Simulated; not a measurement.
## V_O (−1) in a 80-atom cell of Ga2O3 (R-3c)

Wanted: the geometry of V_O at charge −1 in Ga2O3 (R-3c), and the states that it brings. We take a cell of 80 host atoms with 1 O taken out.

Calculated with an electronic-structure code; plane-wave PAW DFT, PBEsol; relaxation and single points of a defect supercell at fixed charge in a uniform background.

## Step 1: Starting point

The cell holds 79 atoms: 32 Ga and 47 O. Cell: a = 10.665 Å, b = 10.665 Å, c = 10.665 Å, α = 55.9°, β = 55.9°, γ = 55.9°. It derives from Ga2O3 (space group R-3c). Nearest the centre at fractional (0.625, 0.276, 0.474): Ga1 at 1.93 Å, Ga42 at 1.93 Å, Ga52 at 2.08 Å, Ga53 at 2.08 Å, O79 at 2.62 Å, O19 at 2.62 Å, O15 at 2.72 Å, O54 at 2.72 Å. The cell carries charge −1.

As a file:

```xyz
79
Lattice="5.0010 2.8873 8.9658 -5.0010 2.8873 8.9658 0.0000 -5.7747 8.9658" Properties=species:S:1:pos:R:3 pbc="T T T"
Ga    0.0000    0.0000   11.5084
Ga    0.0000    0.0000    8.6647
Ga    0.0000    0.0000    1.9403
Ga    0.0000    0.0000    4.7840
O     0.7571    1.5760    5.6036
O     0.9863   -1.4437    5.6036
O    -1.7434   -0.1323    5.6036
O    -0.7571   -1.5760    7.8451
O     1.7434    0.1323    7.8451
O    -0.9863    1.4437    7.8451
Ga    0.0000   -2.8873   15.9913
Ga    0.0000   -2.8873   13.1476
Ga    0.0000   -2.8873    6.4232
Ga    0.0000   -2.8873    9.2670
O     0.7571   -1.3114   10.0866
O     0.9863   -4.3310   10.0866
O    -1.7434   -3.0197   10.0866
O    -0.7571   -4.4633   12.3280
O     1.7434   -2.7550   12.3280
O    -0.9863   -1.4437   12.3280
Ga   -2.5005    1.4437   15.9913
Ga   -2.5005    1.4437   13.1476
Ga   -2.5005    1.4437    6.4232
Ga   -2.5005    1.4437    9.2670
O    -1.7434    3.0197   10.0866
O    -1.5142    0.0000   10.0866
O    -4.2439    1.3114   10.0866
O    -3.2576   -0.1323   12.3280
O    -0.7571    1.5760   12.3280
O    -3.4868    2.8873   12.3280
Ga   -2.5005   -1.4437   20.4742
Ga   -2.5005   -1.4437   17.6305
Ga   -2.5005   -1.4437   10.9061
Ga   -2.5005   -1.4437   13.7499
O    -1.7434    0.1323   14.5695
O    -1.5142   -2.8873   14.5695
O    -4.2439   -1.5760   14.5695
O    -3.2576   -3.0197   16.8109
O    -0.7571   -1.3114   16.8109
O    -3.4868    0.0000   16.8109
Ga    2.5005    1.4437   15.9913
Ga    2.5005    1.4437   13.1476
Ga    2.5005    1.4437    6.4232
Ga    2.5005    1.4437    9.2670
O     3.2576    3.0197   10.0866
O     3.4868    0.0000   10.0866
O     0.7571    1.3114   10.0866
O     4.2439    1.5760   12.3280
O     1.5142    2.8873   12.3280
Ga    2.5005   -1.4437   20.4742
Ga    2.5005   -1.4437   17.6305
Ga    2.5005   -1.4437   10.9061
Ga    2.5005   -1.4437   13.7499
O     3.2576    0.1323   14.5695
O     3.4868   -2.8873   14.5695
O     0.7571   -1.5760   14.5695
O     1.7434   -3.0197   16.8109
O     4.2439   -1.3114   16.8109
O     1.5142    0.0000   16.8109
Ga    0.0000    2.8873   20.4742
Ga    0.0000    2.8873   17.6305
Ga    0.0000    2.8873   10.9061
Ga    0.0000    2.8873   13.7499
O     0.7571    4.4633   14.5695
O     0.9863    1.4437   14.5695
O    -1.7434    2.7550   14.5695
O    -0.7571    1.3114   16.8109
O     1.7434    3.0197   16.8109
O    -0.9863    4.3310   16.8109
Ga    0.0000    0.0000   24.9572
Ga    0.0000    0.0000   22.1134
Ga    0.0000    0.0000   15.3891
Ga    0.0000    0.0000   18.2328
O     0.7571    1.5760   19.0524
O     0.9863   -1.4437   19.0524
O    -1.7434   -0.1323   19.0524
O    -0.7571   -1.5760   21.2938
O     1.7434    0.1323   21.2938
O    -0.9863    1.4437   21.2938
```

Known beforehand: the electronic dielectric constant, (4.48, 4.48, 4.34), and the static one, (13.08, 13.08, 18.82), from a response run on this crystal (DFPT, PBEsol) at that run's own cell.

The cell's shortest repeat is 10.0 Å.

The total moment is held at 1 μB.

## Step 2: Relaxation, PBEsol

Random displacements of about 0.05 Å break the site symmetry at the start, so that the relaxation can reach a distorted minimum if there is one. Forces are taken at one point at (¼, ¼, ¼). The cell holds 1 electron more than the neutral one, with a uniform background that keeps it neutral on the whole. The electron count is odd, so at least one spin is unpaired; this run locks the moment at 1 μB.

Input file qm1_M1.relax/input.yaml:

```yaml
crystal:
  lattice:
    - [2.50051634, 1.4436738, 4.48291352]
    - [-2.50051634, 1.4436738, 4.48291352]
    - [0.0, -2.88734754, 4.48291354]
  atoms:
    - { symbol: Ga, position: [0.85572467, 0.85572467, 0.85572467] }
    - { symbol: Ga, position: [0.64427533, 0.64427533, 0.64427533] }
    - { symbol: Ga, position: [0.14427533, 0.14427533, 0.14427533] }
    - { symbol: Ga, position: [0.35572467, 0.35572467, 0.35572467] }
    - { symbol: O, position: [0.75, 0.4472156, 0.0527844] }
    - { symbol: O, position: [0.4472156, 0.0527844, 0.75] }
    - { symbol: O, position: [0.0527844, 0.75, 0.4472156] }
    - { symbol: O, position: [0.25, 0.5527844, 0.9472156] }
    - { symbol: O, position: [0.9472156, 0.25, 0.5527844] }
    - { symbol: O, position: [0.5527844, 0.9472156, 0.25] }
  supercell: [2, 2, 2]
  defects: [{ vacancy: 47 }]
total_charge: -1
basis:
  ecutwfc: 420
  xc_grid: 2
hamiltonian:
  xc: pbesol
  pseudopotentials: { kind: paw, paw: { folder: soft_1 }, xc_functional: pbe }
kpoints:
  mp_grid: { grid: [1, 1, 1], shift: [0.25, 0.25, 0.25] }
magnetization:
  spin_polarized: true
  initial_magnetization: 1
  spin_locking: { lock_magnetization: hard }
scf:
  occupations: { method: fixed }
  max_iter: 80
output:
  forces: true
  charged_corrections:
    epsilon: [4.48, 4.48, 4.34]
    static_epsilon: [13.08, 13.08, 18.82]
relax:
  f_tol: 0.02
  max_steps: 80
  random_displacement: { amplitude: 0.05, seed: 6901 }
checkpoint:
  write: "../qm1_M1.relax.run"
  compress: false
  write_wavefunctions: true
  write_every: 100000
```

Launch:

```sh
$ dft run input.yaml --threads 4 --pin off --max-ram 15073MiB --backend cpu --events-out ev --progress --plain --runs-dir out
```

Numbers of over 12 decimals in the logs are rounded to 6 here.

Output:

```text
[... repeated set-up lines and file paths are left out, and long positions are rounded to six places ...]
Engine: dft, aarch64-unknown-linux-gnu
Pseudopotentials: kind: paw
Pseudopotential: Ga, paw, valence charge 13, recommended cutoff 420 eV (normal), soft_1/Ga.paw
Pseudopotential: O, paw, valence charge 6, recommended cutoff 420 eV (normal), soft_1/O.paw
Functional definition: PBEsol
  exchange = pbesol_x
  correlation = pbesol_c
Crystal: 79 atoms, lattice volume = 776.784 Å³
Basis set: ecut = 420 eV, 15215 PW (Γ), exchange–correlation on 144×144×144 points (8 copies of the dense FFT grid, shifted against one another)
Bands: 429, of which v1, the nominal top of the filled ones, is band 350 counted from 1 (349 counted from 0)
Symmetry: 1 space group operations
k-points: 1
Non-local potential: Ga, projectors of the file, l = 0: 2, l = 1: 2, l = 2: 3, l = 3: 1
Non-local potential: O, projectors of the file, l = 0: 2, l = 1: 2, l = 2: 1
PAW form: soft (Blöchl's): semilocal exchange-correlation on the pseudo side does not see the compensation charge
PAW frozen core: Ga, regenerated for the run's functional, and the local potential with it (the file was generated under x = pbe(κ = 0.804, μ = 0.219515), c = pbe(β = 0.066725))
PAW frozen core: O, regenerated for the run's functional, and the local potential with it (the file was generated under x = pbe(κ = 0.804, μ = 0.219515), c = pbe(β = 0.066725))
PAW one-centre angular grid: Ga, 590 points (default); XC on 64 Gauss nodes
PAW one-centre angular grid: O, 110 points (default); XC on 64 Gauss nodes
Initial density: superposition of atomic densities (chi_scale 0.1, normalization cell, long waves kept (reshape's long-wave potential 0.31 eV rms))
Starting moments: Σ|m| = 1 μB on 79 of 79 sites
Initial wavefunctions: pseudopotential atomic-orbital guess
Functional: x = pbesol(κ = 0.804, μ = 0.123457), c = pbesol(β = 0.046)
SCF iter   1: F=—  HF=-146170.544503 eV  |F-HF|=—  |Δ(HF+E_count)|=         —  Δρ=5.75e-2 (↑5.45e-2 ↓5.75e-2)  dr2=4.17e1  dr2_m=2.10e-2  M=1.000 μB ∫|m|=1.081 μB  β_m=0.30  ethr=3.10e-3  ⟨swp⟩=4.0  Hψ=2354  notcnv=0  defer=150
preconditioner: auto → Resta (q_TF=auto, 2.681 Å⁻¹)  ε∞=4.5  [insulator: Δε(μ)=0.619 eV  Ē_g=18.818 eV  n_scr=276 (ndim 8)  ℏωp=35.2 eV  f_vac=0.000  ε∞_Penn≈4.5]
spin=Collinear: Resta preconditioning applied to the charge; magnetization (m = ρ↑ − ρ↓) channel mixes plain (no charge-response kernel on spin).
SCF iter   2: F=—  HF=-146163.703625 eV  |F-HF|=—  |Δ(HF+E_count)|=    6.84e0  Δρ=3.89e-2 (↑3.68e-2 ↓3.89e-2)  dr2=1.95e1  dr2_m=1.07e-2  M=1.000 μB ∫|m|=1.087 μB  β_m=0.61  ethr=3.10e-3  ⟨swp⟩=3.0  Hψ=1260  notcnv=0  defer=153
SCF iter   3: F=—  HF=-146157.133541 eV  |F-HF|=—  |Δ(HF+E_count)|=    6.57e0  Δρ=6.61e-3 (↑6.47e-3 ↓6.61e-3)  dr2=9.09e-1  dr2_m=4.79e-4  M=1.000 μB ∫|m|=1.110 μB  β_m=0.57  ethr=2.79e-3  ⟨swp⟩=2.0  Hψ=1000  notcnv=0  defer=153
SCF iter   4: F=—  HF=-146156.799978 eV  |F-HF|=—  |Δ(HF+E_count)|=   3.34e-1  Δρ=2.08e-3 (↑2.07e-3 ↓2.08e-3)  dr2=1.20e-1  dr2_m=1.63e-4  M=1.000 μB ∫|m|=1.115 μB  β_m=0.76  ethr=1.30e-4  ⟨swp⟩=2.0  Hψ=1544  notcnv=0  defer=154
SCF iter   5: F=—  HF=-146156.892151 eV  |F-HF|=—  |Δ(HF+E_count)|=   9.22e-2  Δρ=1.29e-3 (↑1.29e-3 ↓1.27e-3)  dr2=3.41e-2  dr2_m=1.06e-5  M=1.000 μB ∫|m|=1.116 μB  β_m=0.79  ethr=1.72e-5  ⟨swp⟩=2.0  Hψ=1406  notcnv=0  defer=155
SCF iter   6: F=—  HF=-146156.894748 eV  |F-HF|=—  |Δ(HF+E_count)|=   2.60e-3  Δρ=2.02e-4 (↑1.98e-4 ↓2.02e-4)  dr2=1.20e-3  dr2_m=2.18e-6  M=1.000 μB ∫|m|=1.117 μB  β_m=0.90  ethr=4.87e-6  ⟨swp⟩=2.0  Hψ=1405  notcnv=0  defer=155
SCF iter   7: F=—  HF=-146156.895218 eV  |F-HF|=—  |Δ(HF+E_count)|=   4.70e-4  Δρ=1.30e-4 (↑1.30e-4 ↓1.30e-4)  dr2=4.31e-4  dr2_m=5.67e-8  M=1.000 μB ∫|m|=1.117 μB  β_m=0.81  ethr=1.72e-7  ⟨swp⟩=2.0  Hψ=1408  notcnv=0  defer=153
SCF iter   8: F=—  HF=-146156.895188 eV  |F-HF|=—  |Δ(HF+E_count)|=   2.93e-5  Δρ=4.84e-5 (↑4.84e-5 ↓4.83e-5)  dr2=6.33e-5  dr2_m=3.11e-8  M=1.000 μB ∫|m|=1.117 μB  β_m=0.79  ethr=6.17e-8  ⟨swp⟩=2.0  Hψ=1406  notcnv=0  defer=152
SCF iter   9: F=-146156.895195 eV  HF=-146156.895195 eV  |F-HF|=5.36e-7  |Δ(HF+E_count)|=   6.28e-6  Δρ=1.18e-5 (↑1.17e-5 ↓1.18e-5)  dr2=4.15e-6  dr2_m=2.63e-9  M=1.000 μB ∫|m|=1.117 μB  ethr=1.43e-9  ⟨swp⟩=3.0  Hψ=2264  notcnv=0
SCF 1 converged in 9 iterations: F = -146156.895195 eV  dr2 = 4.15e-6
  greatest PAW one-centre occupation: 0.998 electrons in one spin orbital (limit 2), on the Ga atom at site 3 (counted from 0), in its partial waves of l = 2
relax step   1: F+E_penalty+E_count = -146156.89519523 eV  Δ(F+E_penalty+E_count) = +0.000e0 eV  max|allowed force component| = 1.408e0 eV/Å  Δτ_max = 0.0000 Å  (9 SCF iters, dr2 threshold 1.00e-5 eV, accepted)
[... the SCF cycles and remarks between the steps are left out from here to the last step ...]
relax step   2: F+E_penalty+E_count = -146157.99019880 eV  Δ(F+E_penalty+E_count) = -1.095e0 eV  max|allowed force component| = 8.352e-1 eV/Å  Δτ_max = 0.0765 Å  (6 SCF iters, dr2 threshold 1.00e-4 eV, accepted)
relax step   3: F+E_penalty+E_count = -146158.56504314 eV  Δ(F+E_penalty+E_count) = -5.748e-1 eV  max|allowed force component| = 2.857e-1 eV/Å  Δτ_max = 0.1443 Å  (6 SCF iters, dr2 threshold 4.36e-5 eV, accepted)
relax step   4: F+E_penalty+E_count = -146158.60251297 eV  Δ(F+E_penalty+E_count) = -3.747e-2 eV  max|allowed force component| = 2.398e-1 eV/Å  Δτ_max = 0.1926 Å  (7 SCF iters, dr2 threshold 9.55e-6 eV, accepted)
relax step   5: F+E_penalty+E_count = -146158.58994072 eV  Δ(F+E_penalty+E_count) = +1.257e-2 eV  max|allowed force component| = 2.822e-1 eV/Å  Δτ_max = 0.0837 Å  (7 SCF iters, dr2 threshold 6.73e-6 eV, rejected (line search))
relax step   6: F+E_penalty+E_count = -146158.62489474 eV  Δ(F+E_penalty+E_count) = -2.238e-2 eV  max|allowed force component| = 4.874e-2 eV/Å  Δτ_max = 0.0408 Å  (8 SCF iters, accepted)
relax step   7: F+E_penalty+E_count = -146158.62928542 eV  Δ(F+E_penalty+E_count) = -4.391e-3 eV  max|allowed force component| = 1.712e-2 eV/Å  Δτ_max = 0.0759 Å  (9 SCF iters, accepted)
SCF iter   1: F=—  HF=-146158.633650 eV  |F-HF|=—  |Δ(HF+E_count)|=         —  Δρ=9.45e-4 (↑8.92e-4 ↓9.45e-4)  dr2=9.91e-3  dr2_m=8.00e-6  M=1.000 μB ∫|m|=1.133 μB  β_m=0.30  ethr=1.48e-5  ⟨swp⟩=5.0  Hψ=2036  notcnv=0  defer=155
SCF iter   2: F=—  HF=-146158.631603 eV  |F-HF|=—  |Δ(HF+E_count)|=   2.05e-3  Δρ=6.50e-4 (↑6.13e-4 ↓6.50e-4)  dr2=4.56e-3  dr2_m=3.89e-6  M=1.000 μB ∫|m|=1.133 μB  β_m=0.60  ethr=1.42e-6  ⟨swp⟩=2.0  Hψ=938  notcnv=0  defer=155
SCF iter   3: F=—  HF=-146158.630252 eV  |F-HF|=—  |Δ(HF+E_count)|=   1.35e-3  Δρ=6.20e-5 (↑6.20e-5 ↓6.20e-5)  dr2=9.34e-5  dr2_m=4.92e-8  M=1.000 μB ∫|m|=1.133 μB  β_m=0.61  ethr=6.53e-7  ⟨swp⟩=2.0  Hψ=1314  notcnv=0  defer=155
SCF iter   4: F=—  HF=-146158.629479 eV  |F-HF|=—  |Δ(HF+E_count)|=   7.74e-4  Δρ=2.57e-5 (↑2.57e-5 ↓2.50e-5)  dr2=1.48e-5  dr2_m=1.04e-8  M=1.000 μB ∫|m|=1.133 μB  β_m=0.80  ethr=1.34e-8  ⟨swp⟩=2.0  Hψ=1392  notcnv=0  defer=151
SCF iter   5: F=—  HF=-146158.629495 eV  |F-HF|=—  |Δ(HF+E_count)|=   1.60e-5  Δρ=1.09e-5 (↑1.09e-5 ↓1.08e-5)  dr2=2.97e-6  dr2_m=1.36e-9  M=1.000 μB ∫|m|=1.133 μB  β_m=0.76  ethr=2.12e-9  ⟨swp⟩=2.0  Hψ=1318  notcnv=0  defer=151
SCF iter   6: F=—  HF=-146158.629496 eV  |F-HF|=—  |Δ(HF+E_count)|=   1.27e-6  Δρ=3.71e-6 (↑3.71e-6 ↓3.70e-6)  dr2=3.83e-7  dr2_m=1.82e-10  M=1.000 μB ∫|m|=1.133 μB  β_m=0.71  ethr=4.25e-10  ⟨swp⟩=2.0  Hψ=1394  notcnv=0  defer=151
SCF iter   7: F=-146158.629496 eV  HF=-146158.629496 eV  |F-HF|=5.53e-9  |Δ(HF+E_count)|=   4.53e-8  Δρ=9.79e-7 (↑9.67e-7 ↓9.79e-7)  dr2=3.33e-8  dr2_m=3.44e-11  M=1.000 μB ∫|m|=1.133 μB  ethr=1.43e-11  ⟨swp⟩=3.0  Hψ=2264  notcnv=0
SCF 8 converged in 7 iterations: F = -146158.629496 eV  dr2 = 3.33e-8
relax step   8: F+E_penalty+E_count = -146158.62949601 eV  Δ(F+E_penalty+E_count) = -2.106e-4 eV  max|allowed force component| = 1.756e-2 eV/Å  Δτ_max = 0.0258 Å  (7 SCF iters, accepted)
NSCF: frozen V_eff on 1 k-points
the band table was solved once a step of the walk had ended and its energy, with any forces and stress, was formed, with the checks that follow a solve (3162 applications of the Hamiltonian). They found nothing against the state; [...]
SCF converged after 7 iterations
Stability checked in part: among states of this total moment the steps that led to this state did not find it unstable. No probe was made; neither looks for a lower state of another moment (fixed_total_moment; see scf.lower_state_search)
Magnetization: 1.0000 μB (350.0000 up, 349.0000 down)
Absolute magnetization: 1.0283 μB (∫|ρ↑−ρ↓|, with the PAW one-centre terms)
Spin contamination: 0.0001 ħ² per cell (⟨S²⟩ above its minimum at these occupations)
Per-site moments (μB) at R_I (Å): [(0.008039, 0.812698), (0.00563354, 0.800009), (0.00435876, 0.793904), [... 76 left out ...]
Free energy (F): -146158.629496 eV
Harris-Foulkes:  -146158.629496 eV  (|F-HF|=5.53e-9)
Internal energy: -146158.629496 eV  (E = F + TS)
E sigma→0 (E₀):  -146158.629496 eV
Fermi energy:    12.257109 (↑ 12.257109, ↓ 10.043480) eV
--- Per-component energies (eV) ---
  E_band       = -126.541561
  E_kinetic    = 11552.380747
  E_local      = -51318.505809  (includes V_loc(G=0)·N_el)
  E_nonlocal   = -280.017893
  E_hartree    = 30774.635840
  E_xc         = -5313.103798
  E_vxc        = -6043.989821  (∫ρ·V_xc dr)
  E_paw        = -70148.078372  (= ΣΔE_a)
  E_vpaw       = -15585.711003  (= ΣTr[D̂ρ^β])
  E_aug_tail   = 0.030504  (compensation charges beyond the density's cutoff)
  E_ewald      = -61455.244579
  E_core_change = 29.273864  (= ΣΔE_core)
  E_smearing   = -0.000000  (= −TS)
  E_closure    = 0.000000  (closes the sum)
  E_deformation_potential = -18.409942  (in the stress; not in F)
  Σ components = -146158.629496   (vs F -146158.629496, Δ=0.00e0)
--- Forces (eV/Å), atoms counted from 1 ---
  atom   1  Ga    -0.01690486     0.01077890    -0.00610999
  atom   2  Ga     0.00247717    -0.00272574     0.00452064
  [... 12 atoms left out ...]
  atom  15  O     -0.00032706    -0.00124145    -0.00365495
  [... 3 atoms left out ...]
  atom  19  O      0.00522988     0.00277054     0.00110880
  [... 22 atoms left out ...]
  atom  42  Ga    -0.01041194     0.01395266     0.00908512
  [... 4 atoms left out ...]
  atom  47  O      0.00292701     0.00025886    -0.00424321
  [... 4 atoms left out ...]
  atom  52  Ga     0.00401888     0.00537537    -0.00597555
  atom  53  Ga    -0.00057227    -0.00421288     0.00637457
  atom  54  O      0.00007431     0.00018904     0.00141993
  [... 1 atom left out ...]
  atom  56  O      0.00027891     0.00026863     0.00087752
  [... 22 atoms left out ...]
  atom  79  O     -0.00696682    -0.00455864    -0.00041562
  max |Σ_I F_I| component: 5.42e-5 eV/Å
--- Charged-cell corrections in eV (Makov–Payne, q = -1.000 e, ε = [13.080, 13.080, 18.820]) ---
  F (periodic)     = -146158.629496  (uncorrected; the corrections below are reported, never added to it)
  E_corr1          = +0.153049  (monopole, q²α_M/2ε̄L, of the cell on which ε is isotropic)
  F Makov-Payne    = -146158.476447  (F + E_corr1; no measured alignment; for a localised charge, not one spread in a band: unchecked)
  no potential alignment in this run, which stands beside a crystal: run the host's input off dft write-host-input, and read the two finished runs by dft place-levels (neither reads a slab, a wire or a sheet, whose cell leaves a vacuum)
--- Band table (eV) ---
  k-point 0 ↑: bands = ["-9.9605", "-9.5038", "-9.2107", "-9.1611", [... 421 left out ...] "20.4459", "20.4807", "20.5955", "20.6252"]
  k-point 0 ↓: bands = ["-9.9455", "-9.4890", "-9.1961", "-9.1468", [... 421 left out ...] "20.4726", "20.5083", "20.6241", "20.6524"]
--- Relaxed structure (8 steps of the walk, 7 accepted, 0 SCFs on fresh bases) ---
  F+E_penalty+E_count = -146158.62949601 eV   max|allowed force component| = 1.756e-2 eV/Å
  atoms:
    - { symbol: Ga, position: [0.461179, 0.411687, 0.429760] }
    - { symbol: Ga, position: [0.322204, 0.326731, 0.323490] }
    [... 12 atoms left out ...]
    - { symbol: O, position: [0.379628, 0.221630, 0.527105] }
    [... 3 atoms left out ...]
    - { symbol: O, position: [0.477796, 0.127656, 0.769860] }
    [... 22 atoms left out ...]
    - { symbol: Ga, position: [0.789298, 0.320698, 0.338528] }
    [... 4 atoms left out ...]
    - { symbol: O, position: [0.529083, 0.374629, 0.222145] }
    [... 4 atoms left out ...]
    - { symbol: Ga, position: [0.569465, 0.061153, 0.578330] }
    - { symbol: Ga, position: [0.680576, 0.172236, 0.689156] }
    - { symbol: O, position: [0.870500, 0.223373, 0.528792] }
    [... 1 atom left out ...]
    - { symbol: O, position: [0.528328, 0.373658, 0.719403] }
    [... 22 atoms left out ...]
    - { symbol: O, position: [0.772257, 0.980636, 0.622759] }
```

It took 5.4 min on 4 threads of Arm Neoverse V1, shared host; peak memory 3.9 GiB.

The steps of the relaxation:

| step | energy less that of the first step (eV) | largest force component (eV/Å) |
| --- | --- | --- |
| 1 | 0.0000 | 1.4084 |
| 2 | -1.0950 | 0.8352 |
| 3 | -1.6698 | 0.2857 |
| 4 | -1.7073 | 0.2398 |
| 5 | -1.6947 | 0.2822 |
| 6 | -1.7297 | 0.0487 |
| 7 | -1.7341 | 0.0171 |
| 8 | -1.7343 | 0.0176 |

Relaxation step 5 was tried and not accepted.

The atoms that moved most (Å, from the sites as typed, ahead of the random displacement, the mean shift of all atoms taken out):

| atom | dx | dy | dz | length |
| --- | --- | --- | --- | --- |
| Ga1 | 0.248 | 0.039 | 0.166 | 0.301 |
| Ga42 | -0.156 | -0.193 | -0.165 | 0.298 |
| Ga52 | 0.042 | -0.075 | -0.071 | 0.112 |
| Ga53 | 0.043 | -0.073 | 0.071 | 0.110 |
| Ga33 | 0.055 | 0.050 | -0.005 | 0.075 |
| Ga4 | -0.071 | -0.023 | 0.005 | 0.074 |
| O20 | 0.043 | 0.043 | -0.001 | 0.061 |
| O48 | -0.059 | -0.016 | 0.001 | 0.061 |

The largest force component ends at 0.0176 eV/Å, within the tolerance of 0.02 eV/Å. The energy fell by 1.73 eV, counted from the randomly displaced start.

The atoms nearest to the centre after the run:

| atom | distance (Å) |
| --- | --- |
| Ga1 | 1.639 |
| Ga42 | 1.645 |
| Ga52 | 2.186 |
| Ga53 | 2.190 |
| O79 | 2.564 |
| O19 | 2.565 |
| O15 | 2.680 |
| O54 | 2.686 |

(Continued in part 2 of 2.)

[Logs are printed without paths, hosts, clocks, repeated set-up lines and the standing remarks that a program may print on its own settings, such as how far it seeks lower states.]

[Hosts, paths, dates, database ids (printed as entryN), source tags and the programs' standing remarks are cut or masked in the printed files.]

[A defect's name tells the site on which it was built; relaxed atoms can leave that site.]

[For some hosts the program warned that the k-mesh of the response run may be too coarse for force constants and the static dielectric constant; such warnings are not shown here.]
